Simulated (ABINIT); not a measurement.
# Sr2GaSbO6 (I4/m): G0W0 with ABINIT, start to end, part 3 of 3

Aim: the G0W0 gap of Sr2GaSbO6 (I4/m) on LDA, step by step.

ABINIT 10.8.3; LDA and many-body steps on it, plane waves. Known limits of the many-body steps: not at the basis limit; no spin-orbit coupling; coarse k mesh.

So far. Step 3 (Bands along the symmetry lines): The gap is 1.184 eV, as in the run before at this level. Step 4 (Empty states on the mesh, 2×2×2 mesh, 146 bands): On this mesh the gap is 1.187 eV.

## 5. Screening, 2×2×2 mesh, 134 bands, screening to 106.1 eV

The RPA dielectric matrix is built and inverted for each q.

This step: RPA screening on LDA, plane waves, norm-conserving pseudopotentials.

Input file run.abi:

```
acell 3*1.0 Angstrom
rprim 
  -2.797294000000 2.797294000000 4.052986000000
  2.797294000000 -2.797294000000 4.052986000000
  2.797294000000 2.797294000000 -4.052986000000
ntypat 4
znucl 38 31 51 8
natom 10
typat 1 1 2 3 4 4 4 4 4 4
xred 
  0.750000000000 0.250000000000 0.500000000000
  0.250000000000 0.750000000000 0.500000000000
  0.000000000000 0.000000000000 0.000000000000
  0.500000000000 0.500000000000 0.000000000000
  0.791948000000 0.708613000000 0.500561000000
  0.291387000000 0.791948000000 0.083333333333
  0.708613000000 0.208052000000 0.916666666667
  0.208052000000 0.291387000000 0.499439000000
  0.747908000000 0.747908000000 0.000000000000
  0.252092000000 0.252092000000 0.000000000000
pp_dirpath "pseudos"
pseudos "Sr.upf, Ga.upf, Sb.upf, O.upf"
ecut 45
ngkpt 2 2 2
nshiftk 1
shiftk 0 0 0
kptopt 1
chksymbreak 0
istwfk *1
occopt 1
irdwfk 1
optdriver 3
nband 134
ecuteps 3.9
inclvkb 2
awtr 1
symchi 1
indata_prefix "in"
outdata_prefix "out"
tmpdata_prefix "tmp"
```

Started as:

```sh
$ OMP_NUM_THREADS=1 mpirun -n 8 abinit run.abi > log
```

Numbers of over 12 decimals in the logs are rounded to 6 here.

The program printed:

```text
.Version 10.8.3 of ABINIT. v10.8.2 released Aug 2026.

 Symmetries : space group I4/m (# 87); Bravais tI (body-center tetrag.)
[... echo of the input left out ...]
== DATASET  1 ==================================================================
-   mpi_nproc: 8, omp_nthreads: 1 (-1 if OMP is not activated)

--- !DatasetInfo
iteration_state: {dtset: 1, }
dimensions: {natom: 10, nkpt: 4, mband: 134, nsppol: 1, nspinor: 1, nspden: 1, mpw: 12386, }
cutoff_energies: {ecut:  45.0, pawecutdg:  -1.0, }
electrons: {nelect:   1.00000000E+02, charge:   0.00000000E+00, occopt:   1.00000000E+00, tsmear:   1.00000000E-02, }

 SCREENING: Calculation of the susceptibility and dielectric matrices

 Based on a program developped by R.W. Godby, V. Olevano, G. Onida, and L. Reining.
 Incorporated in ABINIT by V. Olevano, G.-M. Rignanese, and M. Torrent.
.Using double precision arithmetic ; gwpc =  8

[... cell and pseudopotentials left out ...]
--------------------------------------------------------------------------------

 ==== K-mesh for the wavefunctions ====
 Number of points in the irreducible wedge :     4
[... list of points left out ...]
 Together with  8 symmetry operations and time-reversal symmetry
 yields     8 points in the full Brillouin Zone.

 ==== Q-mesh for the screening function ====
 Number of points in the irreducible wedge :     4
[... list of points left out ...]
 Together with  8 symmetry operations and time-reversal symmetry
 yields     8 points in the full Brillouin Zone.

 setmesh: FFT mesh size selected  =    45x   45x   45
          total number of points  =        91125

 vcoul_init : cutoff-mode = AUXILIARY_FUNCTION
 q-points for optical limit:   1
     1)      0.000010    0.000020    0.000030

- screening: taking advantage of time-reversal symmetry
- Maximum band index for partially occupied states nbvw = 50
- Remaining bands to be divided among processors   nbcw = 84
- Number of bands treated by each node ~10

 Number of electrons calculated from density =  100.0000; Expected =  100.0000
 average of density, n =  0.116813
 r_s =    1.2690
 omega_plasma =   32.9687 [eV]

 calculating chi0 at frequencies [eV] :
  1    0.000000E+00    0.000000E+00
  2    0.000000E+00    3.296869E+01

--------------------------------------------------------------------------------
  q-point number  1        q = ( 0.000000, 0.000000, 0.000000) [r.l.u.]
--------------------------------------------------------------------------------
[... chi0 elements left out ...]
 For q-point:  0.000010 0.000020 0.000030
  dielectric constant =   6.1425
  dielectric constant without local fields =   6.6703

  Average fulfillment of the sum rule on Im[epsilon] for q-point    1 :     35.93  [%]
[... wings left out ...]
  q-point number  2        q = ( 0.500000, 0.000000, 0.000000) [r.l.u.]
--------------------------------------------------------------------------------
[... chi0 elements left out ...]
  Average fulfillment of the sum rule on Im[epsilon] for q-point    2 :     41.60  [%]

 [... 2 further q-points ...]
```

Wall time 82 s (8 MPI ranks of Intel Xeon Platinum 8375C at 2.90GHz (Ice Lake), shared host); peak memory 4.8 GiB.

This step gave:

```
ε∞ with local fields, on this mesh, along the program's q direction : 6.143
the same without local fields                                       : 6.670
plasma frequency                                                    : 32.97 eV
plane waves in the screening matrix                                 : 331
```

Local fields lower ε∞ by 8 %. On a Γ-centred mesh this coarse the value itself is usually too large, while a short band sum pulls it down.

## 6. Self-energy, 2×2×2 mesh, 134 bands, screening to 106.1 eV

The self-energy is evaluated for the states that the input lists, and the levels follow from it, in one-shot runs by the linearised quasiparticle equation.

This step: G0W0 on LDA, plane waves, norm-conserving pseudopotentials.

Changes to run.abi since step 5:

```diff
@@ -31,8 +31,15 @@
 irdwfk 1
-optdriver 3
+optdriver 4
 nband 134
+gwcalctyp 0
+ecutsigx 45
+symsigma 1
+nkptgw 1
+kptgw 
+  0.0000000000 0.0000000000 0.0000000000
+bdgw 
+  49 52
 ecuteps 3.9
-inclvkb 2
-awtr 1
-symchi 1
+irdscr 1
+ppmodel 1
 indata_prefix "in"
```

The program printed:

```text
.Version 10.8.3 of ABINIT. v10.8.2 released Aug 2026.

 Symmetries : space group I4/m (# 87); Bravais tI (body-center tetrag.)
[... echo of the input left out ...]
== DATASET  1 ==================================================================
-   mpi_nproc: 8, omp_nthreads: 1 (-1 if OMP is not activated)

--- !DatasetInfo
iteration_state: {dtset: 1, }
dimensions: {natom: 10, nkpt: 4, mband: 134, nsppol: 1, nspinor: 1, nspden: 1, mpw: 12386, }
cutoff_energies: {ecut:  45.0, pawecutdg:  -1.0, }
electrons: {nelect:   1.00000000E+02, charge:   0.00000000E+00, occopt:   1.00000000E+00, tsmear:   1.00000000E-02, }

 SIGMA: Calculation of the GW corrections

 Based on a program developped by R.W. Godby, V. Olevano, G. Onida, and L. Reining.
 Incorporated in ABINIT by V. Olevano, G.-M. Rignanese, and M. Torrent.
.Using double precision arithmetic ; gwpc =  8

[... cell and pseudopotentials left out ...]
--------------------------------------------------------------------------------

 ==== K-mesh for the wavefunctions ====
 Number of points in the irreducible wedge :     4
[... list of points left out ...]
 Together with  8 symmetry operations and time-reversal symmetry
 yields     8 points in the full Brillouin Zone.

 ==== Q-mesh for screening function ====
 Number of points in the irreducible wedge :     4
[... list of points left out ...]
 Together with  8 symmetry operations and time-reversal symmetry
 yields     8 points in the full Brillouin Zone.

 vcoul_init : cutoff-mode = AUXILIARY_FUNCTION
 q-points for optical limit:   1
     1)      0.000010    0.000020    0.000030
 setmesh: FFT mesh size selected  =   120x  120x  120
          total number of points  =      1728000

 Number of electrons calculated from density =  100.0000; Expected =  100.0000
 average of density, n =  0.116813
 r_s =    1.2690
 omega_plasma =   32.9687 [eV]

 === KS Band Gaps ===
  >>>> For spin  1
   Minimum direct gap =   1.1869 [eV], located at k-point      :   0.0000  0.0000  0.0000
   Fundamental gap    =   1.1869 [eV], Top of valence bands at :   0.0000  0.0000  0.0000
                                       Bottom of conduction at :   0.0000  0.0000  0.0000
 SIGMA fundamental parameters:
 PLASMON POLE MODEL  1
 number of plane-waves for SigmaX                12327
 number of plane-waves for SigmaC and W            331
 number of plane-waves for wavefunctions         12327
 number of bands                                   134
 number of independent spin polarizations            1
 number of spinorial components                      1
 number of k-points in IBZ                           4
 number of q-points in IBZ                           4
 number of symmetry operations                       8
 number of k-points in BZ                            8
 number of q-points in BZ                            8
 number of frequencies for dSigma/dE                 9
 frequency step for dSigma/dE [eV]                0.25
 number of omega for Sigma on real axis              0
 max omega for Sigma on real axis  [eV]           0.00
 zcut for avoiding poles [eV]                     0.10

 EPSILON^-1 parameters (SCR file):
 dimension of the eps^-1 matrix on file            331
 dimension of the eps^-1 matrix used               331
 number of plane-waves for wavefunctions         12327
 number of bands                                   134
 number of q-points in IBZ                           4
 number of frequencies                               2
 number of real frequencies                          1
 number of imag frequencies                          1

 matrix elements of self-energy operator (all in [eV])

 Perturbative Calculation

--- !SelfEnergy_ee
iteration_state: {dtset: 1, }
kpoint     : [   0.000,    0.000,    0.000, ]
spin       : 1
KS_gap     :    1.187
QP_gap     :    2.831
Delta_QP_KS:    1.644
data: !SigmaeeData |
     Band     E0 <VxcDFT>   SigX SigC(E0)      Z dSigC/dE  Sig(E)    E-E0       E
       49   6.228 -19.735 -24.837   5.216   0.788  -0.270 -19.645   0.090   6.318
       50   6.228 -19.735 -24.837   5.216   0.788  -0.270 -19.645   0.090   6.318
       51   7.415 -18.274 -14.808  -1.352   0.820  -0.219 -16.540   1.734   9.149
       52  11.651 -10.837  -5.300  -3.431   0.863  -0.158  -9.019   1.818  13.469

== END DATASET(S) ==============================================================
================================================================================

 -outvars: echo values of variables after computation  --------
           etotal      0.0000000000E+00
            nband         134
             nkpt           4
          spgroup          87
 [... the other variables as echoed above ...]

 Calculation completed.
```

The job ended after 18 s (8 MPI ranks; peak memory 8.8 GiB).

Numbers from this step:

```yaml
g0w0_gap_on_the_points_computed: 2.831 eV
starting_gap_on_the_mesh: 1.187 eV
k_of_the_valence_top: 0, 0, 0
k_of_the_conduction_bottom: 0, 0, 0
z_at_the_valence_top: 0.788
z_at_the_conduction_bottom: 0.82
least_direct_g0w0_gap_on_the_computed_points: 2.831 eV
```

The gap on the mesh goes from 1.19 eV to 2.83 eV, a correction of +1.64 eV.

Limits: finite bands, cutoff and mesh; no spin-orbit coupling; coarse k mesh. v1 is the top filled band, c1 the lowest empty one. The levels before and after the correction (eV, zero at the valence-band top of each column):

|  | conduction bottom | valence top |
| --- | --- | --- |
| Kohn-Sham | 1.19 | 0.00 |
| G0W0 | 2.83 | 0.00 |

|  | level | energy (eV) |
| --- | --- | --- |
| Kohn-Sham | Γ v2-v1 | 0.000 |
| Kohn-Sham | Γ c1 | 1.187 |
| Kohn-Sham | Γ c2 | 5.423 |
| G0W0 | Γ v2-v1 | 0.000 |
| G0W0 | Γ c1 | 2.831 |
| G0W0 | Γ c2 | 7.151 |

## 7. Where the time went

Times are wall times on the hardware named with each run, good to a factor of about two.

| step | time | share | memory (GiB) |
| --- | --- | --- | --- |
| ground state | 7.8 min | 52 % | 1.7 |
| bands along the symmetry lines | 4 min | 27 % | 1.3 |
| empty states on the mesh | 85 s | 10 % | 0.64 |
| screening | 82 s | 9 % | 4.8 |
| self-energy | 18 s | 2 % | 8.8 |

## 8. Outcome

- LDA gap: 1.18 eV, indirect (only 3 meV under the direct gap)
- G0W0 gap on the mesh: 2.83 eV
- GW settings: 2×2×2 mesh, 134 bands, screening to 106.1 eV, Godby-Needs plasmon pole
- known limits: not at the basis limit; no spin-orbit coupling; coarse k mesh

G0W0 moves the gap on the mesh from 1.19 eV to 2.83 eV (+1.64 eV), with Z of 0.79 and 0.82 at the edges. Local fields lower the RPA ε∞ on this mesh from 6.67 to 6.14; a Γ-centred mesh this coarse tends to raise both, most where the direct gap is narrow, while a short band sum lowers them. Only 1 of the mesh's irreducible points was corrected, so a valley elsewhere could overtake. The dearest step here is «ground state». Bands and cutoff are finite, so the gap is not at the basis limit. The miss can reach some tenths of an eV and take either sign; the mesh is an error of its own. In the G0W0 run levels were corrected at 1 k point alone, so a gap called «on the mesh» is the least over those, and an edge elsewhere would be missed. The 2×2×2 mesh is coarse for this cell, which bears on the long-range parts of exchange and screening. The many-body steps are scalar-relativistic: spin-orbit coupling is not in them.

[Paths, hosts, dates, memory and timing lines, banners, echoed tables and standing remarks are left out of the program output.]

[Logs are printed without paths, hosts, clocks, repeated set-up lines and the standing remarks that a program may print on its own settings, such as how far it seeks lower states.]

[Runs of the session that timed out or met a known fault of the program may be left out.]

[Hosts, paths, dates, database ids (printed as entryN), source tags and the programs' standing remarks are cut or masked in the printed files.]

[G0W0 gaps are taken among the corrected bands and points alone; a level outside them can change the order at an edge.]

[Where the unnamed code stands beside ABINIT at settings called matched, ABINIT's density can come from a denser mesh and the files from another edition; pairs whose starting gaps differed by over 0.03 eV were left out, so agreement reads better than it is.]
